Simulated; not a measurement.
# Cr2Te3: parallel and opposed starts, part 2 of 4

Wanted: the moments of Cr2Te3 and the energy of each order that was tried.

Plane-wave spin-polarised DFT; first run at PBEsol with U = 3.5 eV on Cr d; each input names its own settings.

So far, largest site moment (μB): step 2 (run 1 (ferro ++++++++)) 3.61.

## (3) Order 2, typed as ferri ++−+−−−−

Level of this step: PBEsol with U = 3.5 eV on Cr d; plane-wave spin-polarised DFT, collinear, default PAW files, self-consistent single point.

Opposed moments come next; the k mesh has the same density, so that energies compare.

To compare like with like, the orbital state of the lowest run so far is carried over.

input.yaml

```yaml
crystal:
  lattice:
    - [6.814, 0.0, 0.0]
    - [-3.407, 5.9010971014, 0.0]
    - [0.0, 0.0, 12.073]
  atoms:
    - { symbol: Cr, position: [0.3333333333, 0.6666666667, 0.25], spin: 3.0 }
    - { symbol: Cr, position: [0.6666666667, 0.3333333333, 0.75], spin: 3.0 }
    - { symbol: Cr, position: [0.0, 0.0, 0.0], spin: -3.0 }
    - { symbol: Cr, position: [0.0, 0.0, 0.5], spin: 3.0 }
    - { symbol: Cr, position: [0.3333333333, 0.6666666667, 0.0], spin: -3.0 }
    - { symbol: Cr, position: [0.3333333333, 0.6666666667, 0.5], spin: -3.0 }
    - { symbol: Cr, position: [0.6666666667, 0.3333333333, 0.0], spin: -3.0 }
    - { symbol: Cr, position: [0.6666666667, 0.3333333333, 0.5], spin: -3.0 }
    - { symbol: Te, position: [0.3400333333, 0.0029666667, 0.372] }
    - { symbol: Te, position: [0.9970333333, 0.3370666667, 0.372] }
    - { symbol: Te, position: [0.6629333333, 0.6599666667, 0.372] }
    - { symbol: Te, position: [0.9970333333, 0.6599666667, 0.128] }
    - { symbol: Te, position: [0.6629333333, 0.0029666667, 0.128] }
    - { symbol: Te, position: [0.3400333333, 0.3370666667, 0.128] }
    - { symbol: Te, position: [0.6599666667, 0.9970333333, 0.628] }
    - { symbol: Te, position: [0.0029666667, 0.6629333333, 0.628] }
    - { symbol: Te, position: [0.3370666667, 0.3400333333, 0.628] }
    - { symbol: Te, position: [0.0029666667, 0.3400333333, 0.872] }
    - { symbol: Te, position: [0.3370666667, 0.9970333333, 0.872] }
    - { symbol: Te, position: [0.6599666667, 0.6629333333, 0.872] }
magnetization:
  spin_polarized: true
kpoints:
  mp_grid: { grid: [6, 6, 4] }
hamiltonian:
  xc: pbesol
  hubbard:
    occupation_matrices:
      a0_more:
        matrix:
          - [0.9704, 0.0, 0.0, 0.0, 0.0]
          - [0.0, 0.8515, 0.0, 0.0949, 0.0]
          - [0.0, 0.0, 0.8515, 0.0, -0.0949]
          - [0.0, 0.0949, 0.0, 0.8951, 0.0]
          - [0.0, 0.0, -0.0949, 0.0, 0.8951]
      a0_less:
        matrix:
          - [0.0752, 0.0, 0.0, 0.0, 0.0]
          - [0.0, 0.139, 0.0, -0.0659, 0.0]
          - [0.0, 0.0, 0.139, 0.0, 0.0659]
          - [0.0, -0.0659, 0.0, 0.1045, 0.0]
          - [0.0, 0.0, 0.0659, 0.0, 0.1045]
      a1_more:
        matrix:
          - [0.9704, 0.0, 0.0, 0.0, 0.0]
          - [0.0, 0.8515, 0.0, 0.0949, 0.0]
          - [0.0, 0.0, 0.8515, 0.0, -0.0949]
          - [0.0, 0.0949, 0.0, 0.8951, 0.0]
          - [0.0, 0.0, -0.0949, 0.0, 0.8951]
      a1_less:
        matrix:
          - [0.0752, 0.0, 0.0, 0.0, 0.0]
          - [0.0, 0.139, 0.0, -0.0659, 0.0]
          - [0.0, 0.0, 0.139, 0.0, 0.0659]
          - [0.0, -0.0659, 0.0, 0.1045, 0.0]
          - [0.0, 0.0, 0.0659, 0.0, 0.1045]
      a2_more:
        matrix:
          - [0.9831, 0.0, 0.0, 0.0, 0.0]
          - [0.0, 0.8113, 0.0, -0.1094, -0.0138]
          - [0.0, 0.0, 0.8113, -0.0138, 0.1094]
          - [0.0, -0.1094, -0.0138, 0.9095, 0.0]
          - [0.0, -0.0138, 0.1094, 0.0, 0.9095]
      a2_less:
        matrix:
          - [0.0419, 0.0, 0.0, 0.0, 0.0]
          - [0.0, 0.1323, 0.0, 0.065, 0.0083]
          - [0.0, 0.0, 0.1323, 0.0083, -0.065]
          - [0.0, 0.065, 0.0083, 0.0867, 0.0]
          - [0.0, 0.0083, -0.065, 0.0, 0.0867]
      a3_more:
        matrix:
          - [0.9831, 0.0, 0.0, 0.0, 0.0]
          - [0.0, 0.8113, 0.0, -0.1094, 0.0138]
          - [0.0, 0.0, 0.8113, 0.0138, 0.1094]
          - [0.0, -0.1094, 0.0138, 0.9095, 0.0]
          - [0.0, 0.0138, 0.1094, 0.0, 0.9095]
      a3_less:
        matrix:
          - [0.0419, 0.0, 0.0, 0.0, 0.0]
          - [0.0, 0.1323, 0.0, 0.065, -0.0083]
          - [0.0, 0.0, 0.1323, -0.0083, -0.065]
          - [0.0, 0.065, -0.0083, 0.0867, 0.0]
          - [0.0, -0.0083, -0.065, 0.0, 0.0867]
      a4_more:
        matrix:
          - [0.9778, 0.0, 0.0, 0.0, 0.0]
          - [0.0, 0.8066, 0.0, -0.1191, 0.008]
          - [0.0, 0.0, 0.8066, 0.008, 0.1191]
          - [0.0, -0.1191, 0.008, 0.9033, 0.0]
          - [0.0, 0.008, 0.1191, 0.0, 0.9033]
      a4_less:
        matrix:
          - [0.0549, 0.0, 0.0, 0.0, 0.0]
          - [0.0, 0.1542, 0.0, 0.0733, -0.0047]
          - [0.0, 0.0, 0.1542, -0.0047, -0.0733]
          - [0.0, 0.0733, -0.0047, 0.1008, 0.0]
          - [0.0, -0.0047, -0.0733, 0.0, 0.1008]
      a5_more:
        matrix:
          - [0.9778, 0.0, 0.0, 0.0, 0.0]
          - [0.0, 0.8066, 0.0, -0.1191, -0.008]
          - [0.0, 0.0, 0.8066, -0.008, 0.1191]
          - [0.0, -0.1191, -0.008, 0.9033, 0.0]
          - [0.0, -0.008, 0.1191, 0.0, 0.9033]
      a5_less:
        matrix:
          - [0.0549, 0.0, 0.0, 0.0, 0.0]
          - [0.0, 0.1542, 0.0, 0.0733, 0.0047]
          - [0.0, 0.0, 0.1542, 0.0047, -0.0733]
          - [0.0, 0.0733, 0.0047, 0.1008, 0.0]
          - [0.0, 0.0047, -0.0733, 0.0, 0.1008]
      a6_more:
        matrix:
          - [0.9778, 0.0, 0.0, 0.0, 0.0]
          - [0.0, 0.8066, 0.0, -0.1191, 0.008]
          - [0.0, 0.0, 0.8066, 0.008, 0.1191]
          - [0.0, -0.1191, 0.008, 0.9033, 0.0]
          - [0.0, 0.008, 0.1191, 0.0, 0.9033]
      a6_less:
        matrix:
          - [0.0549, 0.0, 0.0, 0.0, 0.0]
          - [0.0, 0.1542, 0.0, 0.0733, -0.0047]
          - [0.0, 0.0, 0.1542, -0.0047, -0.0733]
          - [0.0, 0.0733, -0.0047, 0.1008, 0.0]
          - [0.0, -0.0047, -0.0733, 0.0, 0.1008]
      a7_more:
        matrix:
          - [0.9778, 0.0, 0.0, 0.0, 0.0]
          - [0.0, 0.8066, 0.0, -0.1191, -0.008]
          - [0.0, 0.0, 0.8066, -0.008, 0.1191]
          - [0.0, -0.1191, -0.008, 0.9033, 0.0]
          - [0.0, -0.008, 0.1191, 0.0, 0.9033]
      a7_less:
        matrix:
          - [0.0549, 0.0, 0.0, 0.0, 0.0]
          - [0.0, 0.1542, 0.0, 0.0733, 0.0047]
          - [0.0, 0.0, 0.1542, 0.0047, -0.0733]
          - [0.0, 0.0733, 0.0047, 0.1008, 0.0]
          - [0.0, 0.0047, -0.0733, 0.0, 0.1008]
    sites:
      - { site: 0, l: d, u_eff: 3.5, starting_ns: [{ spin: up, occupation_matrix: a0_more }, { spin: down, occupation_matrix: a0_less }] }
      - { site: 1, l: d, u_eff: 3.5, starting_ns: [{ spin: up, occupation_matrix: a1_more }, { spin: down, occupation_matrix: a1_less }] }
      - { site: 2, l: d, u_eff: 3.5, starting_ns: [{ spin: up, occupation_matrix: a2_less }, { spin: down, occupation_matrix: a2_more }] }
      - { site: 3, l: d, u_eff: 3.5, starting_ns: [{ spin: up, occupation_matrix: a3_more }, { spin: down, occupation_matrix: a3_less }] }
      - { site: 4, l: d, u_eff: 3.5, starting_ns: [{ spin: up, occupation_matrix: a4_less }, { spin: down, occupation_matrix: a4_more }] }
      - { site: 5, l: d, u_eff: 3.5, starting_ns: [{ spin: up, occupation_matrix: a5_less }, { spin: down, occupation_matrix: a5_more }] }
      - { site: 6, l: d, u_eff: 3.5, starting_ns: [{ spin: up, occupation_matrix: a6_less }, { spin: down, occupation_matrix: a6_more }] }
      - { site: 7, l: d, u_eff: 3.5, starting_ns: [{ spin: up, occupation_matrix: a7_less }, { spin: down, occupation_matrix: a7_more }] }
    projectors: ortho-atomic
scf:
  occupations: { method: fermi_dirac, width: 0.05 }
  lower_state_search: "off"
checkpoint:
  write: ground.run
  compress: false
  write_wavefunctions: false
  write_every: 100000
```

On the command line:

```sh
$ dft run input.yaml --threads 32 --pin off --max-ram 92160MiB --backend cuda --events-out ev --progress --plain --runs-dir out --max-vram 78GiB
```

Numbers of over 12 decimals in the logs are rounded to 6 here.

The program printed:

```text
[...]
device memory: the entry about to start is reckoned to put 31.4 GiB on a device that reports 167.6 GiB free (of which the cap on the GPU budget leaves the run 78.0 GiB)
GPU FFT provider: cuFFT
GPU libraries: cuBLAS 13.8.1, cuFFT 12.4.0, cuSOLVER 12.3.2
GPU matrix products: emulated (plane waves: as basis.precision tells), large ones in fixed point in workspaces of 1.00 GiB
Crystal: 20 atoms, lattice volume = 485.456 Å³
Basis set: ecut = 420 eV, 9533 PW (Γ)
Bands: 197, of which v1, the nominal top of the filled ones, is band 152 counted from 1 (151 counted from 0)
Symmetry: 6 space group operations
[...]
k-points: 30 of 144
[...]
Starting moments: Σ|m| = 24 μB on 8 of 20 sites
[...]
GPU buffer pool allocated for 186624 grid points (all kernels)
GPU transforms: local potential and band sums: pruned to the plane-wave sphere, on 45×45×81
[...]
SCF iter   1: F=—  HF=-109602.661422 eV  |F-HF|=—  |Δ(HF+E_count)|=         —  Δρ=5.55e-2 (↑5.13e-2 ↓5.55e-2)  dr2=5.36e1  dr2_m=2.48e0  M=-5.985 μB ∫|m|=27.803 μB  β_m=1.00  ethr=3.10e-3  ⟨swp⟩=6.0  Hψ=44351  notcnv=0  defer=166
[...]
spin=Collinear: Resta preconditioning applied to the charge; magnetization (m = ρ↑ − ρ↓) channel mixes plain (no charge-response kernel on spin).
SCF iter   2: F=—  HF=-109598.389371 eV  |F-HF|=—  |Δ(HF+E_count)|=    4.27e0  Δρ=3.08e-2 (↑3.08e-2 ↓2.63e-2)  dr2=2.04e0  dr2_m=3.16e0  M=-5.403 μB ∫|m|=32.686 μB  β_m=1.00  ethr=3.10e-3  ⟨swp⟩=3.2  Hψ=24141  notcnv=0  defer=1849
[...]
SCF iter  16: F=-109598.175711 eV  HF=-109598.175711 eV  |F-HF|=4.56e-8  |Δ(HF+E_count)|=   4.44e-8  Δρ=2.12e-6 (↑2.12e-6 ↓1.75e-6)  dr2=6.72e-8  dr2_m=4.86e-9  M=-5.351 μB ∫|m|=33.482 μB  ethr=3.29e-11  ⟨swp⟩=2.4  Hψ=21530  notcnv=0
SCF 1 converged in 16 iterations: F = -109598.175711 eV  dr2 = 6.72e-8
[...]
SCF converged after 16 iterations
Magnetization: -5.3508 μB (149.3246 up, 154.6754 down)
Absolute magnetization: 33.5349 μB (∫|ρ↑−ρ↓|, with the PAW one-centre terms)
[...]
Per-site moments (μB) at R_I (Å): [(3.497822, 1.115895), (3.497822, 1.115895), (-3.598609, 1.145391), (3.649250, 1.145391), (-3.418698, 1.122046), (-3.377134, 1.122046), (-3.418698, 1.122046), (-3.377134, 1.122046), (0.021950, 1.115895), (0.021950, 1.115895), (0.021950, 1.115895), (0.144334, 1.115895), (0.144334, 1.115895), (0.144334, 1.115895), (0.021950, 1.115895), (0.021950, 1.115895), (0.021950, 1.115895), (0.144334, 1.115895), (0.144334, 1.115895), (0.144334, 1.115895)]
Free energy (F): -109598.175711 eV
[...]
Internal energy: -109598.121540 eV  (E = F + TS)
E sigma→0 (E₀):  -109598.148626 eV
Entropy (-TS):   -0.054170 eV (-2.709 meV/atom)
Fermi energy:    11.019311 eV
[...]
--- Specified on-site occupations, and those of the state reported ---
  electrons in the specified blocks: 39.7108 specified, 39.4875 found
  site 0 (l=d) ↑: largest change of an orbital's occupation 0.0491; electrons 4.4636 specified, 4.3991 found; spectral distance 0.0730
[...]
site 5 (l=d) ↓: largest change of an orbital's occupation 0.0440; electrons 4.3976 specified, 4.3200 found; spectral distance 0.0626
[...]
and 8 further, of a largest change up to 0.0253
Occupation matrices written to <dir>
```

Elapsed: 3.5 s, on 1 × NVIDIA GB200 with 32 threads of Arm Neoverse V2, shared host; peak memory 2 GiB; 46 s of CPU time.

Site moment by atom:

| atom | site moment (μB) |
| --- | --- |
| Cr1 | 3.50 |
| Cr2 | 3.50 |
| Cr3 | -3.60 |
| Cr4 | 3.65 |
| Cr5 | -3.42 |
| Cr6 | -3.38 |
| Cr7 | -3.42 |
| Cr8 | -3.38 |
| Te9 | 0.02 |
| Te10 | 0.02 |
| Te11 | 0.02 |
| Te12 | 0.14 |
| Te13 | 0.14 |
| Te14 | 0.14 |
| Te15 | 0.02 |
| Te16 | 0.02 |
| Te17 | 0.02 |
| Te18 | 0.14 |
| Te19 | 0.14 |
| Te20 | 0.14 |

The program warns that the typed orbital occupations were not kept in this run.

The run ends ferrimagnetic, with moments up to 3.65 μB, 44.1 meV an atom above the first run in free energy.

## (4) Order 3, typed as antiferro +−−+−+−+

The density is converged from the given moments; the state reached depends on that start.

To compare like with like, the orbital state of the lowest run so far is carried over.

Changes to input.yaml since step 3:

```diff
@@ -7,3 +7,3 @@
     - { symbol: Cr, position: [0.3333333333, 0.6666666667, 0.25], spin: 3.0 }
-    - { symbol: Cr, position: [0.6666666667, 0.3333333333, 0.75], spin: 3.0 }
+    - { symbol: Cr, position: [0.6666666667, 0.3333333333, 0.75], spin: -3.0 }
     - { symbol: Cr, position: [0.0, 0.0, 0.0], spin: -3.0 }
@@ -11,5 +11,5 @@
     - { symbol: Cr, position: [0.3333333333, 0.6666666667, 0.0], spin: -3.0 }
-    - { symbol: Cr, position: [0.3333333333, 0.6666666667, 0.5], spin: -3.0 }
+    - { symbol: Cr, position: [0.3333333333, 0.6666666667, 0.5], spin: 3.0 }
     - { symbol: Cr, position: [0.6666666667, 0.3333333333, 0.0], spin: -3.0 }
-    - { symbol: Cr, position: [0.6666666667, 0.3333333333, 0.5], spin: -3.0 }
+    - { symbol: Cr, position: [0.6666666667, 0.3333333333, 0.5], spin: 3.0 }
     - { symbol: Te, position: [0.3400333333, 0.0029666667, 0.372] }
@@ -148,3 +148,3 @@
       - { site: 0, l: d, u_eff: 3.5, starting_ns: [{ spin: up, occupation_matrix: a0_more }, { spin: down, occupation_matrix: a0_less }] }
-      - { site: 1, l: d, u_eff: 3.5, starting_ns: [{ spin: up, occupation_matrix: a1_more }, { spin: down, occupation_matrix: a1_less }] }
+      - { site: 1, l: d, u_eff: 3.5, starting_ns: [{ spin: up, occupation_matrix: a1_less }, { spin: down, occupation_matrix: a1_more }] }
       - { site: 2, l: d, u_eff: 3.5, starting_ns: [{ spin: up, occupation_matrix: a2_less }, { spin: down, occupation_matrix: a2_more }] }
@@ -152,5 +152,5 @@
       - { site: 4, l: d, u_eff: 3.5, starting_ns: [{ spin: up, occupation_matrix: a4_less }, { spin: down, occupation_matrix: a4_more }] }
-      - { site: 5, l: d, u_eff: 3.5, starting_ns: [{ spin: up, occupation_matrix: a5_less }, { spin: down, occupation_matrix: a5_more }] }
+      - { site: 5, l: d, u_eff: 3.5, starting_ns: [{ spin: up, occupation_matrix: a5_more }, { spin: down, occupation_matrix: a5_less }] }
       - { site: 6, l: d, u_eff: 3.5, starting_ns: [{ spin: up, occupation_matrix: a6_less }, { spin: down, occupation_matrix: a6_more }] }
-      - { site: 7, l: d, u_eff: 3.5, starting_ns: [{ spin: up, occupation_matrix: a7_less }, { spin: down, occupation_matrix: a7_more }] }
+      - { site: 7, l: d, u_eff: 3.5, starting_ns: [{ spin: up, occupation_matrix: a7_more }, { spin: down, occupation_matrix: a7_less }] }
     projectors: ortho-atomic
```

The program printed:

```text
[...]
GPU FFT provider: cuFFT
GPU libraries: cuBLAS 13.8.1, cuFFT 12.4.0, cuSOLVER 12.3.2
[...]
Crystal: 20 atoms, lattice volume = 485.456 Å³
Basis set: ecut = 420 eV, 9533 PW (Γ)
Bands: 197, of which v1, the nominal top of the filled ones, is band 152 counted from 1 (151 counted from 0)
Symmetry: 3 space group operations
[...]
Free energy (F): -109598.771170 eV
[...]
Internal energy: -109598.708784 eV  (E = F + TS)
E sigma→0 (E₀):  -109598.739977 eV
Entropy (-TS):   -0.062386 eV (-3.119 meV/atom)
Fermi energy:    10.999353 eV
[...]
--- Specified on-site occupations, and those of the state reported ---
  electrons in the specified blocks: 39.7108 specified, 39.5311 found
[...]
and 8 further, of a largest change up to 0.0077
Occupation matrices written to <dir>
[key lines of the parts left out:]
SCF converged after 16 iterations
Magnetization: -0.0000 μB (152.0000 up, 152.0000 down)
```

It took 4.6 s on 1 × NVIDIA GB200 with 32 threads; peak memory 2.1 GiB.

Site moment by atom:

| atom | site moment (μB) |
| --- | --- |
| Cr1 | 3.53 |
| Cr2 | -3.53 |
| Cr3 | -3.64 |
| Cr4 | 3.64 |
| Cr5 | -3.51 |
| Cr6 | 3.52 |
| Cr7 | -3.52 |
| Cr8 | 3.51 |
| Te9 | -0.22 |
| Te10 | -0.22 |
| Te11 | -0.22 |
| Te12 | 0.16 |
| Te13 | 0.16 |
| Te14 | 0.16 |
| Te15 | -0.16 |
| Te16 | -0.16 |
| Te17 | -0.16 |
| Te18 | 0.22 |
| Te19 | 0.22 |
| Te20 | 0.22 |

The program warns that the typed orbital occupations were not kept in this run.

The run ends antiferromagnetic, with moments up to 3.64 μB, 14.3 meV an atom above the first run in free energy.

(Continued in part 3 of 4.)

[Logs and program files are shortened in this print: banners, set-up blocks, solver, clock and traceback lines can be left out without a mark of their own.]

[Logs are printed without paths, hosts, clocks, repeated set-up lines and the standing remarks that a program may print on its own settings, such as how far it seeks lower states.]

[Hosts, paths, dates, database ids (printed as entryN), source tags and the programs' standing remarks are cut or masked in the printed files.]

[Where a cell is said to come from a database of computed structures, the database is the Materials Project.]
